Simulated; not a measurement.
# Gaps of 10 crystals with LDA and PBE: Ge2Sb2Te5 to MgF2

How does the gap change from LDA to PBE when cell and mesh stay the same?

All values are computed with an electronic-structure code, plane-wave PAW, no spin–orbit coupling, on database cells that weren't relaxed; each row keeps one cell and one k-mesh, and the gap is read on that mesh.

```
  crystal  LDA (eV)  PBE (eV)  change (eV)  change (%)
Ge2Sb2Te5      0.29      0.28        -0.01          -3
    Hf3N4      0.89      1.00        +0.11         +12
 ZnInGaO4      0.98      1.07        +0.09          +9
      ZnS      1.99      2.25        +0.26         +13
      CaS      2.14      2.35        +0.21         +10
  TlC6OF5      2.23      2.47        +0.24         +11
       BN      4.10      4.29        +0.19          +5
      AlN      4.24      4.21        -0.03          -1
     H3CF      6.75      7.19        +0.44          +7
     MgF2      6.79      7.13        +0.34          +5
```

PBE gives the larger gap in 8 of 10 crystals; the mean change over all rows is +0.18 eV. A line through the pairs is PBE gap = 1.04 × LDA gap + 0.06 eV (correlation 0.999), and the largest miss is 0.26 eV (AlN). Taking the mean change for every row misses by 0.12 eV on average, the line by 0.08 eV.

**Worked step.** For TlC6OF5: 1.04 × 2.23 + 0.06 = 2.38 eV, against 2.47 eV computed.

Gaps on a mesh can miss the true edges, and none of these levels gives quasiparticle gaps. Spin–orbit coupling would narrow the gaps of the rows with heavy p elements (Sb, Te, I, Tl, Pb, Bi).

Measured cost of this study's runs, whether or not they are used above (SCF, bands and DOS, cutoff 420 eV), on shared hosts:

| level | formula | atoms | k-mesh | dense mesh | hardware | runs | wall time |
| --- | --- | --- | --- | --- | --- | --- | --- |
| PBE | Ge2Sb2Te5 | 9 | 6×6×2 | 12×12×4 | 4 threads of Arm Neoverse V2 | 1 | 60 s |
| LDA | Ge2Sb2Te5 | 9 | 6×6×2 | 12×12×4 | 4 threads of Arm Neoverse V2 | 1 | 58 s |
| PBE | Hf3N4; TlC6OF5 | 14 to 26 | 6×4×4 to 6×6×6 | 10×4×4 to 8×8×8 | 4 threads of AMD EPYC 7B13 (Zen 3) | 2 | 56 s to 1.8 min each |
| LDA | Hf3N4; TlC6OF5 | 14 to 26 | 6×4×4 to 6×6×6 | 10×4×4 to 8×8×8 | 4 threads of AMD EPYC 7B13 (Zen 3) | 2 | 56 s to 1.8 min each |
| PBE | ZnInGaO4; H3CF | 7 to 20 | 6×4×4 to 8×8×8 | 10×6×6 to 14×14×14 | 2 threads of Arm Neoverse V2 | 2 | 69 to 83 s each |
| LDA | ZnInGaO4; H3CF | 7 to 20 | 6×4×4 to 8×8×8 | 10×6×6 to 14×14×14 | 2 threads of Arm Neoverse V2 | 2 | 63 to 82 s each |
| PBE | ZnS; AlN | 4 | 12×12×4 to 12×12×6 | 12×12×8 to 18×18×10 | 2 threads of Arm Neoverse V1 | 2 | 12 to 23 s each |
| LDA | ZnS; AlN | 4 | 12×12×4 to 12×12×6 | 12×12×8 to 18×18×10 | 2 threads of Arm Neoverse V1 | 2 | 12 to 23 s each |
| PBE | CaS | 2 | 8×8×8 | 14×14×14 | 4 threads of Intel Xeon Platinum 8375C at 2.90GHz (Ice Lake) | 1 | 3 s |
| LDA | CaS | 2 | 8×8×8 | 14×14×14 | 4 threads of Intel Xeon Platinum 8375C at 2.90GHz (Ice Lake) | 1 | 1.2 s |
| PBE | BN | 4 | 12×12×4 | 24×24×8 | 2 threads of AMD EPYC 7R43 (Zen 3) | 1 | 10 s |
| LDA | BN | 4 | 12×12×4 | 24×24×8 | 2 threads of AMD EPYC 7R43 (Zen 3) | 1 | 7.4 s |
| PBE | MgF2 | 6 | 6×6×8 | 10×10×14 | 2 threads of AMD EPYC 9R45 (Zen 5) | 1 | 5.8 s |
| LDA | MgF2 | 6 | 6×6×8 | 10×10×14 | 2 threads of AMD EPYC 9R45 (Zen 5) | 1 | 5.5 s |

[Logs are printed without paths, hosts, clocks, repeated set-up lines and the standing remarks that a program may print on its own settings, such as how far it seeks lower states.]
